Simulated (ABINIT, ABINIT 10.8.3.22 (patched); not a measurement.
## Completion of the band sum in GW: Na2H6Pt (Fm-3m)

Wanted: gap and time of Na2H6Pt (Fm-3m) with truncated and completed band sums.

Method: PBEsol and many-body steps on it, plane waves, in ABINIT 10.8.3.22 (patched build).

### 1. The starting structure

Symmetry: Fm-3m, No. 225, cubic system. The conventional cell has a = 7.259 Å, b = 7.259 Å, c = 7.259 Å, α = 90.00°, β = 90.00°, γ = 90.00°. Na has 12 H at 2.57 Å nearest. Nearest to H lie 1 Pt at 1.64 Å and 4 H at 2.32 Å and 4 Na at 2.57 Å. Pt has 6 H at 1.64 Å nearest. Farther neighbours are not listed.

The cell and positions are those that the Materials Project relaxed with its own functionals (PBE, PBE+U or r2SCAN), kept fixed. Spin-orbit coupling is left out unless a step names it.

### 2. Empty states on the mesh, 2×2×2 mesh, 101 bands

This step: ABINIT 10.8.3.22 (patched build); DFT, PBEsol, plane waves, norm-conserving pseudopotentials.

The sums over transitions need many empty states on a uniform mesh; this step solves for them.

Contents of run.abi:

```
acell 3*1.0 Angstrom
rprim 
  0.000000000000 3.629315950000 3.629315950000
  3.629315950000 0.000000000000 3.629315950000
  3.629315950000 3.629315950000 0.000000000000
ntypat 3
znucl 11 1 78
natom 9
typat 1 1 2 2 2 2 2 2 3
xred 
  0.750000000000 0.750000000000 0.750000000000
  0.250000000000 0.250000000000 0.250000000000
  0.774464350000 0.774464350000 0.225535650000
  0.225535650000 0.774464350000 0.225535650000
  0.774464350000 0.225535650000 0.225535650000
  0.225535650000 0.225535650000 0.774464350000
  0.774464350000 0.225535650000 0.774464350000
  0.225535650000 0.774464350000 0.774464350000
  0.000000000000 0.000000000000 0.000000000000
pp_dirpath "pseudos"
pseudos "Na.upf, H.upf, Pt.upf"
ecut 38
ngkpt 2 2 2
nshiftk 1
shiftk 0 0 0
kptopt 1
chksymbreak 0
iscf -2
irdden 1
istwfk *1
nband 101
nbdbuf 8
tolwfr 1e-09
nstep 60
prtvol 0
indata_prefix "in"
outdata_prefix "out"
tmpdata_prefix "tmp"
```

The run is started by

```bash
> abinit run.abi > log
```

Numbers of over 12 decimals in the logs are rounded to 6 here.

Output:

```text
.Version 10.8.3.22 of ABINIT. v10.8.2 released Aug 2026.

 Symmetries : space group Fm -3 m (#225); Bravais cF (face-center cubic)
[... echo of the input left out ...]
== DATASET  1 ==================================================================
-   mpi_nproc: 1, omp_nthreads: -1 (-1 if OMP is not activated)

--- !DatasetInfo
iteration_state: {dtset: 1, }
dimensions: {natom: 9, nkpt: 3, mband: 101, nsppol: 1, nspinor: 1, nspden: 1, mpw: 7239, }
cutoff_energies: {ecut:  38.0, pawecutdg:  -1.0, }
[...]
1.50644    1.56064    1.58141    1.58141    1.58141    1.66370    1.66370    1.66943
   1.66943    1.66943    1.75041    1.75041    1.75041    1.81227    1.81227    1.81227
   1.81418    1.81418    1.83829    1.83829    1.83829
 prteigrs : prtvol=0 or 1, do not print more k-points.

== END DATASET(S) ==============================================================
================================================================================

 -outvars: echo values of variables after computation  --------
            nband         101
             nkpt           3
          spgroup         225
 [... the other variables as echoed above ...]

 Calculation completed.
```

Run time: 71 s. Hardware: 1 MPI rank of Arm Neoverse V1, shared host; peak memory 0.1 GiB.

This step gave:

```yaml
gap: 3.477 eV
k_of_the_valence_top: 0.5, 0, 0
k_of_the_conduction_bottom: 0.5, 0.5, 0
least_direct_gap: 4.230 eV
k_points_computed: 3
lowest_point_of_the_top_converged_band_above_the_valence_top: 44.56 eV
```

On this mesh the gap is 3.477 eV.

The density comes from a self-consistent run that is not shown.

### 3. Screening, 2×2×2 mesh, 93 bands, screening to 122.5 eV

The RPA dielectric matrix is built and inverted for each q.

This step: RPA screening on PBEsol, plane waves, norm-conserving pseudopotentials.

Edit run.abi of step 2 so:

```diff
@@ -27,10 +27,11 @@
 chksymbreak 0
-iscf -2
-irdden 1
 istwfk *1
-nband 101
-nbdbuf 8
-tolwfr 1e-09
-nstep 60
-prtvol 0
+occopt 1
+irdwfk 1
+optdriver 3
+nband 93
+ecuteps 4.5
+inclvkb 2
+awtr 1
+symchi 1
 indata_prefix "in"
```

The run is started by

```bash
> abinit run.abi > log
```

Output:

```text
.Version 10.8.3.22 of ABINIT. v10.8.2 released Aug 2026.

 Symmetries : space group Fm -3 m (#225); Bravais cF (face-center cubic)
[... echo of the input left out ...]
== DATASET  1 ==================================================================
-   mpi_nproc: 1, omp_nthreads: -1 (-1 if OMP is not activated)

--- !DatasetInfo
iteration_state: {dtset: 1, }
dimensions: {natom: 9, nkpt: 3, mband: 93, nsppol: 1, nspinor: 1, nspden: 1, mpw: 7239, }
cutoff_energies: {ecut:  38.0, pawecutdg:  -1.0, }
electrons: {nelect:   4.20000000E+01, charge:   0.00000000E+00, occopt:   1.00000000E+00, tsmear:   1.00000000E-02, }

 SCREENING: Calculation of the susceptibility and dielectric matrices

 Based on a program developped by R.W. Godby, V. Olevano, G. Onida, and L. Reining.
 Incorporated in ABINIT by V. Olevano, G.-M. Rignanese, and M. Torrent.
.Using double precision arithmetic ; gwpc =  8

[... cell and pseudopotentials left out ...]
--------------------------------------------------------------------------------

 ==== K-mesh for the wavefunctions ====
 Number of points in the irreducible wedge :     3
[... list of points left out ...]
 Together with 48 symmetry operations and time-reversal symmetry
 yields     8 points in the full Brillouin Zone.

 ==== Q-mesh for the screening function ====
 Number of points in the irreducible wedge :     3
[... list of points left out ...]
 Together with 48 symmetry operations and time-reversal symmetry
 yields     8 points in the full Brillouin Zone.

 setmesh: FFT mesh size selected  =    36x   36x   36
          total number of points  =        46656

 vcoul_init : cutoff-mode = AUXILIARY_FUNCTION
 q-points for optical limit:   1
     1)      0.000010    0.000020    0.000030

- screening: taking advantage of time-reversal symmetry
- Maximum band index for partially occupied states nbvw = 21
- Remaining bands to be divided among processors   nbcw = 72
- Number of bands treated by each node ~72

 Number of electrons calculated from density =   42.0000; Expected =   42.0000
 average of density, n =  0.065095
 r_s =    1.5421
 omega_plasma =   24.6110 [eV]

 calculating chi0 at frequencies [eV] :
  1    0.000000E+00    0.000000E+00
  2    0.000000E+00    2.461103E+01

--------------------------------------------------------------------------------
  q-point number  1        q = ( 0.000000, 0.000000, 0.000000) [r.l.u.]
--------------------------------------------------------------------------------
[... chi0 elements left out ...]
 For q-point:  0.000010 0.000020 0.000030
  dielectric constant =   3.9094
  dielectric constant without local fields =   4.8767

  Average fulfillment of the sum rule on Im[epsilon] for q-point    1 :     46.47  [%]
[... wings left out ...]
  q-point number  2        q = ( 0.500000, 0.000000, 0.000000) [r.l.u.]
--------------------------------------------------------------------------------
[... chi0 elements left out ...]
  Average fulfillment of the sum rule on Im[epsilon] for q-point    2 :     53.09  [%]

 [... 1 further q-points ...]
```

Run time: 37 s. Hardware: 1 MPI rank; peak memory 0.43 GiB.

This step gave:

| Quantity | Value |
| --- | --- |
| ε∞ with local fields, on this mesh, along the program's q direction | 3.909 |
| the same without local fields | 4.877 |
| plasma frequency | 24.61 eV |
| plane waves in the screening matrix | 283 |

Local fields lower ε∞ by 20 %. On a Γ-centred mesh this coarse the value itself is usually too large, while a short band sum pulls it down.

### 4. 93 bands

The self-energy is evaluated for the states that the input lists, and the levels follow from it, in one-shot runs by the linearised quasiparticle equation.

This step: G0W0 on PBEsol, plane waves, norm-conserving pseudopotentials.

Edit run.abi of step 3 so:

```diff
@@ -30,8 +30,19 @@
 irdwfk 1
-optdriver 3
+optdriver 4
 nband 93
+gwcalctyp 0
+ecutsigx 38
+symsigma 1
+nkptgw 3
+kptgw 
+  0.5000000000 0.0000000000 0.0000000000
+  0.5000000000 0.5000000000 0.0000000000
+  0.0000000000 0.0000000000 0.0000000000
+bdgw 
+  20 23
+  20 23
+  19 24
 ecuteps 4.5
-inclvkb 2
-awtr 1
-symchi 1
+irdscr 1
+ppmodel 1
 indata_prefix "in"
```

The run is started by

```bash
> abinit run.abi > log
```

Output:

```text
.Version 10.8.3.22 of ABINIT. v10.8.2 released Aug 2026.

 Symmetries : space group Fm -3 m (#225); Bravais cF (face-center cubic)
[... echo of the input left out ...]
== DATASET  1 ==================================================================
-   mpi_nproc: 1, omp_nthreads: -1 (-1 if OMP is not activated)

--- !DatasetInfo
iteration_state: {dtset: 1, }
dimensions: {natom: 9, nkpt: 3, mband: 93, nsppol: 1, nspinor: 1, nspden: 1, mpw: 7239, }
cutoff_energies: {ecut:  38.0, pawecutdg:  -1.0, }
electrons: {nelect:   4.20000000E+01, charge:   0.00000000E+00, occopt:   1.00000000E+00, tsmear:   1.00000000E-02, }

 SIGMA: Calculation of the GW corrections

 Based on a program developped by R.W. Godby, V. Olevano, G. Onida, and L. Reining.
 Incorporated in ABINIT by V. Olevano, G.-M. Rignanese, and M. Torrent.
.Using double precision arithmetic ; gwpc =  8

[... cell and pseudopotentials left out ...]
--------------------------------------------------------------------------------

 ==== K-mesh for the wavefunctions ====
 Number of points in the irreducible wedge :     3
[... list of points left out ...]
 Together with 48 symmetry operations and time-reversal symmetry
 yields     8 points in the full Brillouin Zone.

 ==== Q-mesh for screening function ====
 Number of points in the irreducible wedge :     3
[... list of points left out ...]
 Together with 48 symmetry operations and time-reversal symmetry
 yields     8 points in the full Brillouin Zone.

 vcoul_init : cutoff-mode = AUXILIARY_FUNCTION
 q-points for optical limit:   1
     1)      0.000010    0.000020    0.000030
 setmesh: FFT mesh size selected  =    54x   54x   54
          total number of points  =       157464

 Number of electrons calculated from density =   42.0000; Expected =   42.0000
 average of density, n =  0.065095
 r_s =    1.5421
 omega_plasma =   24.6110 [eV]

 === KS Band Gaps ===
  >>>> For spin  1
   Minimum direct gap =   4.2302 [eV], located at k-point      :   0.5000  0.5000  0.0000
   Fundamental gap    =   3.4770 [eV], Top of valence bands at :   0.5000  0.0000  0.0000
                                       Bottom of conduction at :   0.5000  0.5000  0.0000
 SIGMA fundamental parameters:
 PLASMON POLE MODEL  1
 number of plane-waves for SigmaX                 7239
 number of plane-waves for SigmaC and W            283
 number of plane-waves for wavefunctions          7239
 number of bands                                    93
 number of independent spin polarizations            1
 number of spinorial components                      1
 number of k-points in IBZ                           3
 number of q-points in IBZ                           3
 number of symmetry operations                      48
 number of k-points in BZ                            8
 number of q-points in BZ                            8
 number of frequencies for dSigma/dE                 9
 frequency step for dSigma/dE [eV]                0.25
 number of omega for Sigma on real axis              0
 max omega for Sigma on real axis  [eV]           0.00
 zcut for avoiding poles [eV]                     0.10

 EPSILON^-1 parameters (SCR file):
 dimension of the eps^-1 matrix on file            283
 dimension of the eps^-1 matrix used               283
 number of plane-waves for wavefunctions          7239
 number of bands                                    93
 number of q-points in IBZ                           3
 number of frequencies                               2
 number of real frequencies                          1
 number of imag frequencies                          1

 matrix elements of self-energy operator (all in [eV])

 Perturbative Calculation

--- !SelfEnergy_ee
iteration_state: {dtset: 1, }
kpoint     : [   0.500,    0.000,    0.000, ]
spin       : 1
KS_gap     :    5.764
QP_gap     :    8.170
Delta_QP_KS:    2.406
data: !SigmaeeData |
     Band     E0 <VxcDFT>   SigX SigC(E0)      Z dSigC/dE  Sig(E)    E-E0       E
       20   0.376 -12.057 -15.082   1.990   0.818  -0.222 -12.904  -0.848  -0.471
       21   0.376 -12.057 -15.082   1.990   0.818  -0.222 -12.904  -0.848  -0.471
       22   6.140 -13.082  -8.609  -2.597   0.830  -0.204 -11.524   1.558   7.698
       23   6.140 -13.082  -8.609  -2.597   0.830  -0.204 -11.524   1.558   7.698

--- !SelfEnergy_ee
iteration_state: {dtset: 1, }
kpoint     : [   0.500,    0.500,    0.000, ]
spin       : 1
KS_gap     :    4.230
QP_gap     :    6.503
Delta_QP_KS:    2.272
data: !SigmaeeData |
     Band     E0 <VxcDFT>   SigX SigC(E0)      Z dSigC/dE  Sig(E)    E-E0       E
       20  -0.377 -11.502 -14.676   2.023   0.817  -0.224 -12.443  -0.941  -1.318
       21  -0.377 -11.502 -14.676   2.023   0.817  -0.224 -12.443  -0.941  -1.318
[...]
--- !SelfEnergy_ee
iteration_state: {dtset: 1, }
kpoint     : [   0.000,    0.000,    0.000, ]
spin       : 1
KS_gap     :    6.027
QP_gap     :    8.151
Delta_QP_KS:    2.124
data: !SigmaeeData |
     Band     E0 <VxcDFT>   SigX SigC(E0)      Z dSigC/dE  Sig(E)    E-E0       E
[...]
22   6.208  -9.104  -4.455  -3.180   0.846  -0.182  -7.861   1.243   7.451
       23   7.740 -14.734  -9.766  -2.745   0.820  -0.219 -12.911   1.823   9.563
       24   7.740 -14.734  -9.766  -2.745   0.820  -0.219 -12.911   1.823   9.563

 New Fermi energy :        8.660341E-02 Ha ,    2.356599E+00 eV

 === QP Band Gaps ===
  >>>> For spin  1
   Minimum direct gap =   6.5026 [eV], located at k-point      :   0.5000  0.5000  0.0000
   Fundamental gap    =   5.6562 [eV], Top of valence bands at :   0.5000  0.0000  0.0000
                                       Bottom of conduction at :   0.5000  0.5000  0.0000

== END DATASET(S) ==============================================================
================================================================================

 -outvars: echo values of variables after computation  --------
           etotal      0.0000000000E+00
            nband          93
             nkpt           3
          spgroup         225
 [... the other variables as echoed above ...]

 Calculation completed.
```

It took 26 s on 1 MPI rank; peak memory 0.35 GiB.

Numbers from this step:

```
G0W0 gap on the points computed              : 5.656 eV
starting gap on the mesh                     : 3.477 eV
k of the valence top                         : 0.5, 0, 0
k of the conduction bottom                   : 0.5, 0.5, 0
Z at the valence top                         : 0.818
Z at the conduction bottom                   : 0.838
least direct G0W0 gap on the computed points : 6.503 eV
```

The gap on the mesh goes from 3.48 eV to 5.66 eV, a correction of +2.18 eV.

### 5. Screening, 2×2×2 mesh, 29 bands, screening to 122.5 eV

This step: RPA screening on PBEsol, plane waves, norm-conserving pseudopotentials.

Edit run.abi of step 4 so:

```diff
@@ -30,19 +30,8 @@
 irdwfk 1
-optdriver 4
-nband 93
-gwcalctyp 0
-ecutsigx 38
-symsigma 1
-nkptgw 3
-kptgw 
-  0.5000000000 0.0000000000 0.0000000000
-  0.5000000000 0.5000000000 0.0000000000
-  0.0000000000 0.0000000000 0.0000000000
-bdgw 
-  20 23
-  20 23
-  19 24
+optdriver 3
+nband 29
 ecuteps 4.5
-irdscr 1
-ppmodel 1
+inclvkb 2
+awtr 1
+symchi 1
 indata_prefix "in"
```

The run is started by

```bash
> abinit run.abi > log
```

Output:

```text
.Version 10.8.3.22 of ABINIT. v10.8.2 released Aug 2026.

 Symmetries : space group Fm -3 m (#225); Bravais cF (face-center cubic)
[... echo of the input left out ...]
== DATASET  1 ==================================================================
-   mpi_nproc: 1, omp_nthreads: -1 (-1 if OMP is not activated)

--- !DatasetInfo
iteration_state: {dtset: 1, }
dimensions: {natom: 9, nkpt: 3, mband: 29, nsppol: 1, nspinor: 1, nspden: 1, mpw: 7239, }
cutoff_energies: {ecut:  38.0, pawecutdg:  -1.0, }
electrons: {nelect:   4.20000000E+01, charge:   0.00000000E+00, occopt:   1.00000000E+00, tsmear:   1.00000000E-02, }

 SCREENING: Calculation of the susceptibility and dielectric matrices

 Based on a program developped by R.W. Godby, V. Olevano, G. Onida, and L. Reining.
 Incorporated in ABINIT by V. Olevano, G.-M. Rignanese, and M. Torrent.
.Using double precision arithmetic ; gwpc =  8

[... cell and pseudopotentials left out ...]
--------------------------------------------------------------------------------

 ==== K-mesh for the wavefunctions ====
 Number of points in the irreducible wedge :     3
[... list of points left out ...]
 Together with 48 symmetry operations and time-reversal symmetry
 yields     8 points in the full Brillouin Zone.

 ==== Q-mesh for the screening function ====
 Number of points in the irreducible wedge :     3
[... list of points left out ...]
 Together with 48 symmetry operations and time-reversal symmetry
 yields     8 points in the full Brillouin Zone.

 setmesh: FFT mesh size selected  =    36x   36x   36
          total number of points  =        46656

 vcoul_init : cutoff-mode = AUXILIARY_FUNCTION
 q-points for optical limit:   1
     1)      0.000010    0.000020    0.000030

- screening: taking advantage of time-reversal symmetry
- Maximum band index for partially occupied states nbvw = 21
- Remaining bands to be divided among processors   nbcw = 8
- Number of bands treated by each node ~8

 Number of electrons calculated from density =   42.0000; Expected =   42.0000
 average of density, n =  0.065095
 r_s =    1.5421
 omega_plasma =   24.6110 [eV]

 calculating chi0 at frequencies [eV] :
  1    0.000000E+00    0.000000E+00
  2    0.000000E+00    2.461103E+01

--------------------------------------------------------------------------------
  q-point number  1        q = ( 0.000000, 0.000000, 0.000000) [r.l.u.]
--------------------------------------------------------------------------------
[... chi0 elements left out ...]
 For q-point:  0.000010 0.000020 0.000030
  dielectric constant =   3.7112
  dielectric constant without local fields =   4.4645

  Average fulfillment of the sum rule on Im[epsilon] for q-point    1 :      9.29  [%]
[... wings left out ...]
  q-point number  2        q = ( 0.500000, 0.000000, 0.000000) [r.l.u.]
--------------------------------------------------------------------------------
[... chi0 elements left out ...]
  Average fulfillment of the sum rule on Im[epsilon] for q-point    2 :     15.35  [%]

 [... 1 further q-points ...]
```

It took 7.3 s on 1 MPI rank; peak memory 0.35 GiB.

This step gave:

| Quantity | Value |
| --- | --- |
| ε∞ with local fields, on this mesh, along the program's q direction | 3.711 |
| the same without local fields | 4.465 |
| plasma frequency | 24.61 eV |
| plane waves in the screening matrix | 283 |

[end of part 1 of 2]

[Paths, hosts, dates, memory and timing lines, banners, echoed tables and standing remarks are left out of the program output.]

[Logs are printed without paths, hosts, clocks, repeated set-up lines and the standing remarks that a program may print on its own settings, such as how far it seeks lower states.]

[Runs of the session that timed out or met a known fault of the program may be left out.]

[Hosts, paths, dates, database ids (printed as entryN), source tags and the programs' standing remarks are cut or masked in the printed files.]

[G0W0 gaps are taken among the corrected bands and points alone; a level outside them can change the order at an edge.]

[Where the unnamed code stands beside ABINIT at settings called matched, ABINIT's density can come from a denser mesh and the files from another edition; pairs whose starting gaps differed by over 0.03 eV were left out, so agreement reads better than it is.]
